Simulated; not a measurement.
# Grüneisen parameters and expansion of TiCo (Pm-3m), part 3 of 4

Aim: how the vibrations of TiCo shift with volume, and the expansion that follows. The starting cell is a computed one from a database.

DFT PBE, scalar-relativistic, plane waves, PAW.

So far, highest frequency (cm⁻¹): step 5 (phonons, V/V0 1) 329.

**8. A cell at another volume, V/V0 0.985**

Symmetry fixes every atom, so a single point at the scaled cell gives the energy and pressure of this member.

The cell differs from the one that the last finished run ended in (a 3.000 → 2.970 Å, b 3.000 → 2.970 Å, c 3.000 → 2.970 Å).

The input, input.yaml:

```yaml
crystal:
  lattice:
    - [2.9704636106, 0.0, 0.0]
    - [0.0, 2.9704636106, 0.0]
    - [0.0, 0.0, 2.9704636106]
  atoms:
    - { symbol: Ti, position: [0.0, 0.0, 0.0] }
    - { symbol: Co, position: [0.5, 0.5, 0.5], spin: 1.07 }
kpoints:
  mp_grid: { grid: [16, 16, 16] }
hamiltonian:
  xc: pbe
scf:
  occupations: { method: gaussian, width: 0.15 }
  lower_state_search: "off"
output:
  forces: true
  stress: true
  eigenvalues: true
  populations: true
magnetization:
  spin_polarized: true
```

Command:

```
> dft run input.yaml --threads 8 --pin off --max-ram 16384MiB --backend cpu --events-out ev --progress --plain --runs-dir out
```

Numbers of over 12 decimals in the logs are rounded to 6 here.

What it wrote:

```text
[...]
Crystal: 2 atoms, lattice volume = 26.210 Å³
Basis set: ecut = 420 eV, 485 PW (Γ), exchange–correlation on 40×40×40 points (8 copies of the dense FFT grid, shifted against one another)
Bands: 20, of which v1, the nominal top of the filled ones, is band 15 counted from 1 (14 counted from 0)
Symmetry: 48 space group operations
[...]
k-point 2 ↑: bands = [... 11 lower, 15.0399, 15.0399, 15.1118, 17.3279, 17.5136, 19.3025, 19.3025, 19.6414, ... 1 higher]
  k-point 164 ↓: bands = [... 11 lower, 14.8081, 14.8081, 14.8081, 17.0131, 17.0131, 20.1759, 20.1759, 24.2184, ... 1 higher]
--- Löwdin populations: 2 sites ---
  site symbol       q [e]    m [muB]
     0     Ti     11.8349    -0.0352
     1     Co     16.8094     0.9328
  spilling = 0.012268 (of n_electrons = 29.000000)
[key lines of the parts left out:]
SCF converged after 24 iterations
Magnetization: 0.8579 μB (14.9289 up, 14.0711 down)
Free energy (F): -7626.630252 eV
Fermi energy:    16.960438 eV
P = ⅓ Tr σ = 2.5837 GPa (25.837 kbar)
```

It took 3.1 s on 8 threads of Arm Neoverse V1, shared host; peak memory 0.47 GiB; 21 s of CPU time.

The cell carries a net spin moment of 0.86 μB and an absolute one of 1.06 μB.

**9. Lattice dynamics at this volume, V/V0 0.985**

Phonons at this volume give one point of F(V, T); meshes stay fixed along the series.

input.yaml, the sections that differ from step 8:

```yaml
crystal:
  lattice:
    - [2.9704636106, 0.0, 0.0]
    - [0.0, 2.9704636106, 0.0]
    - [0.0, 0.0, 2.9704636106]
  atoms:
    - { symbol: Ti, position: [0.0, 0.0, 0.0] }
    - { symbol: Co, position: [0.5, 0.5, 0.5], spin: 1.04 }
output:
  eigenvalues: true
  populations: true
phonons:
  method: dfpt
  qmesh: [4, 4, 4]
  temperatures: { t_max: 1000, t_step: 50 }
  qpath:
    path:
      - [[0.0, 0.0, 0.0], [0.0, 0.5, 0.0], [0.5, 0.5, 0.0], [0.0, 0.0, 0.0], [0.5, 0.5, 0.5], [0.0, 0.5, 0.0]]
      - [[0.5, 0.5, 0.5], [0.5, 0.5, 0.0]]
    npoints: 10
# kpoints, hamiltonian, scf, magnetization: as in step 8
```

What it wrote:

```text
[...]
Crystal: 2 atoms, lattice volume = 26.210 Å³
Basis set: ecut = 420 eV, 485 PW (Γ), exchange–correlation on 40×40×40 points (8 copies of the dense FFT grid, shifted against one another)
Bands: 20, of which v1, the nominal top of the filled ones, is band 15 counted from 1 (14 counted from 0)
Symmetry: 48 space group operations
k-points: 165 of 4096
[...]
ASR residual per site (eV/Å²): 3.29e-5 8.06e-5
  Γ frequencies (cm⁻¹): 0.00 0.00 0.00 234.07 234.07 234.07
--- Phonons (arbitrary-q DFPT): 10 irreducible q on the 4×4×4 mesh ---
[...]
interpolated dispersion: 62 rows × 6 modes
[...]
--- Löwdin populations: 2 sites ---
  site symbol       q [e]    m [muB]
     0     Ti     11.8349    -0.0352
     1     Co     16.8094     0.9328
  spilling = 0.012268 (of n_electrons = 29.000000)
[key lines of the parts left out:]
SCF converged after 27 iterations
Magnetization: 0.8579 μB (14.9289 up, 14.0711 down)
Free energy (F): -7626.630252 eV
Fermi energy:    16.960443 eV
```

It took 8.5 min on 8 threads; peak memory 6.3 GiB.

No mode is imaginary beyond numerical noise at the solved wavevectors. The highest zone-centre mode (no LO–TO term) moved by +2.9 % for a volume change of -1.5 %.

**10. Single point at a scaled cell, V/V0 1.03**

Symmetry fixes every atom, so a single point at the scaled cell gives the energy and pressure of this member.

The cell differs from the one that the last finished run ended in (a 2.970 → 3.015 Å, b 2.970 → 3.015 Å, c 2.970 → 3.015 Å).

input.yaml, the sections that differ from step 9:

```yaml
crystal:
  lattice:
    - [3.0150272004, 0.0, 0.0]
    - [0.0, 3.0150272004, 0.0]
    - [0.0, 0.0, 3.0150272004]
  atoms:
    - { symbol: Ti, position: [0.0, 0.0, 0.0] }
    - { symbol: Co, position: [0.5, 0.5, 0.5], spin: 1.07 }
output:
  forces: true
  stress: true
  eigenvalues: true
  populations: true
# kpoints, hamiltonian, scf, magnetization: as in step 9
# phonons: removed
```

What it wrote:

```text
[...]
Crystal: 2 atoms, lattice volume = 27.408 Å³
Basis set: ecut = 420 eV, 515 PW (Γ), exchange–correlation on 48×48×48 points (8 copies of the dense FFT grid, shifted against one another)
Bands: 20, of which v1, the nominal top of the filled ones, is band 15 counted from 1 (14 counted from 0)
Symmetry: 48 space group operations
[...]
k-point 2 ↑: bands = [... 11 lower, 14.2093, 14.2093, 14.2767, 16.4245, 16.5893, 18.3079, 18.3079, 18.6240, ... 1 higher]
  k-point 164 ↓: bands = [... 11 lower, 14.0495, 14.0495, 14.0495, 16.2063, 16.2063, 19.1030, 19.1030, 22.9849, ... 1 higher]
--- Löwdin populations: 2 sites ---
  site symbol       q [e]    m [muB]
     0     Ti     11.8217    -0.0811
     1     Co     16.8090     1.0140
  spilling = 0.012732 (of n_electrons = 29.000000)
[key lines of the parts left out:]
SCF converged after 22 iterations
Magnetization: 0.8860 μB (14.9430 up, 14.0570 down)
Free energy (F): -7626.621600 eV
Fermi energy:    16.077118 eV
P = ⅓ Tr σ = -4.6211 GPa (-46.211 kbar)
```

Run time: 3.7 s. Hardware: 8 threads; peak memory 0.48 GiB.

The cell carries a net spin moment of 0.89 μB and an absolute one of 1.18 μB.

**11. Lattice dynamics at this volume, V/V0 1.03**

The same q-mesh and k-mesh are kept at every volume, so that much of their error can cancel in the differences.

input.yaml, the sections that differ from step 10:

```yaml
crystal:
  lattice:
    - [3.0150272004, 0.0, 0.0]
    - [0.0, 3.0150272004, 0.0]
    - [0.0, 0.0, 3.0150272004]
  atoms:
    - { symbol: Ti, position: [0.0, 0.0, 0.0] }
    - { symbol: Co, position: [0.5, 0.5, 0.5], spin: 1.13 }
output:
  eigenvalues: true
  populations: true
phonons:
  method: dfpt
  qmesh: [4, 4, 4]
  temperatures: { t_max: 1000, t_step: 50 }
  qpath:
    path:
      - [[0.0, 0.0, 0.0], [0.0, 0.5, 0.0], [0.5, 0.5, 0.0], [0.0, 0.0, 0.0], [0.5, 0.5, 0.5], [0.0, 0.5, 0.0]]
      - [[0.5, 0.5, 0.5], [0.5, 0.5, 0.0]]
    npoints: 10
# kpoints, hamiltonian, scf, magnetization: as in step 10
```

What it wrote:

```text
[...]
Crystal: 2 atoms, lattice volume = 27.408 Å³
Basis set: ecut = 420 eV, 515 PW (Γ), exchange–correlation on 48×48×48 points (8 copies of the dense FFT grid, shifted against one another)
Bands: 20, of which v1, the nominal top of the filled ones, is band 15 counted from 1 (14 counted from 0)
Symmetry: 48 space group operations
k-points: 165 of 4096
[...]
ASR residual per site (eV/Å²): 1.51e-6 1.72e-5
  Γ frequencies (cm⁻¹): 0.00 0.00 0.00 214.46 214.46 214.46
--- Phonons (arbitrary-q DFPT): 10 irreducible q on the 4×4×4 mesh ---
[...]
interpolated dispersion: 62 rows × 6 modes
[...]
--- Löwdin populations: 2 sites ---
  site symbol       q [e]    m [muB]
     0     Ti     11.8217    -0.0811
     1     Co     16.8090     1.0140
  spilling = 0.012732 (of n_electrons = 29.000000)
[key lines of the parts left out:]
SCF converged after 25 iterations
Magnetization: 0.8860 μB (14.9430 up, 14.0570 down)
Free energy (F): -7626.621600 eV
Fermi energy:    16.077125 eV
```

The job ended after 10 min (8 threads; peak memory 6.5 GiB).

No mode is imaginary beyond numerical noise at the solved wavevectors. The highest zone-centre mode (no LO–TO term) moved by -5.7 % for a volume change of +3.0 %.

**12. Single point at a scaled cell, V/V0 0.97**

Symmetry fixes every atom, so a single point at the scaled cell gives the energy and pressure of this member.

The cell differs from the one that the last finished run ended in (a 3.015 → 2.955 Å, b 3.015 → 2.955 Å, c 3.015 → 2.955 Å).

input.yaml, the sections that differ from step 11:

```yaml
crystal:
  lattice:
    - [2.9553079203, 0.0, 0.0]
    - [0.0, 2.9553079203, 0.0]
    - [0.0, 0.0, 2.9553079203]
  atoms:
    - { symbol: Ti, position: [0.0, 0.0, 0.0] }
    - { symbol: Co, position: [0.5, 0.5, 0.5], spin: 1.07 }
output:
  forces: true
  stress: true
  eigenvalues: true
  populations: true
# kpoints, hamiltonian, scf, magnetization: as in step 11
# phonons: removed
```

What it wrote:

```text
[...]
Crystal: 2 atoms, lattice volume = 25.811 Å³
Basis set: ecut = 420 eV, 485 PW (Γ), exchange–correlation on 40×40×40 points (8 copies of the dense FFT grid, shifted against one another)
Bands: 20, of which v1, the nominal top of the filled ones, is band 15 counted from 1 (14 counted from 0)
Symmetry: 48 space group operations
[...]
k-point 2 ↑: bands = [... 11 lower, 15.3349, 15.3349, 15.4085, 17.6491, 17.8425, 19.6542, 19.6542, 20.0012, ... 1 higher]
  k-point 164 ↓: bands = [... 11 lower, 15.0751, 15.0751, 15.0751, 17.2952, 17.2952, 20.5533, 20.5533, 24.6540, ... 1 higher]
--- Löwdin populations: 2 sites ---
  site symbol       q [e]    m [muB]
     0     Ti     11.8393    -0.0212
     1     Co     16.8098     0.9001
  spilling = 0.012099 (of n_electrons = 29.000000)
[key lines of the parts left out:]
SCF converged after 26 iterations
Magnetization: 0.8417 μB (14.9208 up, 14.0792 down)
Free energy (F): -7626.620397 eV
Fermi energy:    17.272895 eV
P = ⅓ Tr σ = 5.3643 GPa (53.643 kbar)
```

It took 3.4 s on 8 threads; peak memory 0.47 GiB.

The cell carries a net spin moment of 0.84 μB and an absolute one of 1.02 μB.

**13. Lattice dynamics at this volume, V/V0 0.97**

The same q-mesh and k-mesh are kept at every volume, so that much of their error can cancel in the differences.

input.yaml, the sections that differ from step 12:

```yaml
crystal:
  lattice:
    - [2.9553079203, 0.0, 0.0]
    - [0.0, 2.9553079203, 0.0]
    - [0.0, 0.0, 2.9553079203]
  atoms:
    - { symbol: Ti, position: [0.0, 0.0, 0.0] }
    - { symbol: Co, position: [0.5, 0.5, 0.5], spin: 1.01 }
output:
  eigenvalues: true
  populations: true
phonons:
  method: dfpt
  qmesh: [4, 4, 4]
  temperatures: { t_max: 1000, t_step: 50 }
  qpath:
    path:
      - [[0.0, 0.0, 0.0], [0.0, 0.5, 0.0], [0.5, 0.5, 0.0], [0.0, 0.0, 0.0], [0.5, 0.5, 0.5], [0.0, 0.5, 0.0]]
      - [[0.5, 0.5, 0.5], [0.5, 0.5, 0.0]]
    npoints: 10
# kpoints, hamiltonian, scf, magnetization: as in step 12
```

What it wrote:

```text
[...]
Crystal: 2 atoms, lattice volume = 25.811 Å³
Basis set: ecut = 420 eV, 485 PW (Γ), exchange–correlation on 40×40×40 points (8 copies of the dense FFT grid, shifted against one another)
Bands: 20, of which v1, the nominal top of the filled ones, is band 15 counted from 1 (14 counted from 0)
Symmetry: 48 space group operations
k-points: 165 of 4096
[...]
ASR residual per site (eV/Å²): 2.42e-5 8.07e-6
  Γ frequencies (cm⁻¹): 0.00 0.00 0.00 240.72 240.72 240.72
--- Phonons (arbitrary-q DFPT): 10 irreducible q on the 4×4×4 mesh ---
[...]
interpolated dispersion: 62 rows × 6 modes
[...]
--- Löwdin populations: 2 sites ---
  site symbol       q [e]    m [muB]
     0     Ti     11.8393    -0.0212
     1     Co     16.8098     0.9002
  spilling = 0.012099 (of n_electrons = 29.000000)
[key lines of the parts left out:]
SCF converged after 26 iterations
Magnetization: 0.8417 μB (14.9208 up, 14.0792 down)
Free energy (F): -7626.620397 eV
Fermi energy:    17.272903 eV
```

Wall time 8.5 min (8 threads); peak memory 6.2 GiB; 63 min of CPU time.

No mode is imaginary beyond numerical noise at the solved wavevectors. The highest zone-centre mode (no LO–TO term) moved by +5.8 % for a volume change of -3.0 %.

**14. A cell at another volume, V/V0 1.05**

Symmetry fixes every atom, so a single point at the scaled cell gives the energy and pressure of this member.

The cell differs from the one that the last finished run ended in (a 2.955 → 3.034 Å, b 2.955 → 3.034 Å, c 2.955 → 3.034 Å).

input.yaml, the sections that differ from step 13:

```yaml
crystal:
  lattice:
    - [3.0344169757, 0.0, 0.0]
    - [0.0, 3.0344169757, 0.0]
    - [0.0, 0.0, 3.0344169757]
  atoms:
    - { symbol: Ti, position: [0.0, 0.0, 0.0] }
    - { symbol: Co, position: [0.5, 0.5, 0.5], spin: 1.07 }
output:
  forces: true
  stress: true
  eigenvalues: true
  populations: true
# kpoints, hamiltonian, scf, magnetization: as in step 13
# phonons: removed
```

What it wrote:

```text
[...]
Crystal: 2 atoms, lattice volume = 27.940 Å³
Basis set: ecut = 420 eV, 515 PW (Γ), exchange–correlation on 48×48×48 points (8 copies of the dense FFT grid, shifted against one another)
Bands: 20, of which v1, the nominal top of the filled ones, is band 15 counted from 1 (14 counted from 0)
Symmetry: 48 space group operations
[...]
k-point 2 ↑: bands = [... 11 lower, 13.8628, 13.8628, 13.9284, 16.0488, 16.2052, 17.8931, 17.8931, 18.1996, ... 1 higher]
  k-point 164 ↓: bands = [... 11 lower, 13.7315, 13.7315, 13.7315, 15.8675, 15.8675, 18.6534, 18.6534, 22.4697, ... 1 higher]
--- Löwdin populations: 2 sites ---
  site symbol       q [e]    m [muB]
     0     Ti     11.8163    -0.1030
     1     Co     16.8090     1.0460
  spilling = 0.012922 (of n_electrons = 29.000000)
[key lines of the parts left out:]
SCF converged after 20 iterations
Magnetization: 0.8928 μB (14.9464 up, 14.0536 down)
Free energy (F): -7626.601673 eV
Fermi energy:    15.708590 eV
P = ⅓ Tr σ = -7.3270 GPa (-73.270 kbar)
```

Elapsed: 3.3 s, on 8 threads; peak memory 0.48 GiB; 23 s of CPU time.

The cell carries a net spin moment of 0.89 μB and an absolute one of 1.23 μB.

[end of part 3 of 4]

[Logs are printed without paths, hosts, clocks, repeated set-up lines and the standing remarks that a program may print on its own settings, such as how far it seeks lower states.]

[Hosts, paths, dates, database ids (printed as entryN), source tags and the programs' standing remarks are cut or masked in the printed files.]

[A step with changed settings may run another functional than the one named; its input shows which.]

[Pressures of single members of a volume series are the stress at the run's cutoff; with an incomplete basis they can lie off −dE/dV of the same runs, and they are not shown converged.]
